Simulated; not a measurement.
# Calculated records

```
How InP (F-43m) expands on warming
1.0
     0.00000    3.00861    3.00861
     3.00861    0.00000    3.00861
     3.00861    3.00861    0.00000
In P
1 1
Direct
  0.00000 0.00000 0.00000
  0.25000 0.25000 0.25000
# method: DFT RPBE, scalar-relativistic, plane waves, PAW
# program: unnamed code
# settings of one run: cutoff 487.2 eV, 12×12×12 k-mesh, fixed occupations, highest temperature 800 K, 4×4×4 q-mesh
# cost: 6 runs, 28 min in all on 4 threads of Arm Neoverse V2, shared host (the runs of this entry)
# notes: The database entry behind the starting cell differs from later determinations by our own check (0.1 to 0.3 % short, probably kX units). The program’s warnings: phonon interpolation lacks quadrupole term and thermal expansion settings.
# settings of these figures: RPBE, 487.2 eV, k 12×12×12, q 4×4×4
# volume expansion coefficient at 298 K: 21.1 1e-6/K
# C_P at 298 K: 23.00 J/mol-atom/K
# entropy at 298 K: 33.35 J/mol-atom/K
# isothermal bulk modulus at 298 K: 51.52 GPa
# Grüneisen parameter at 298 K: 0.7854
# volume at 298 K: 27.45 Å³/atom
# principal linear expansion coefficients at 298 K: 7.033, 7.033, 7.033 1e-6/K
```

[Logs are printed without paths, hosts, clocks, repeated set-up lines and the standing remarks that a program may print on its own settings, such as how far it seeks lower states.]

[Hosts, paths, dates, database ids (printed as entryN), source tags and the programs' standing remarks are cut or masked in the printed files.]

[A step with changed settings may run another functional than the one named; its input shows which.]
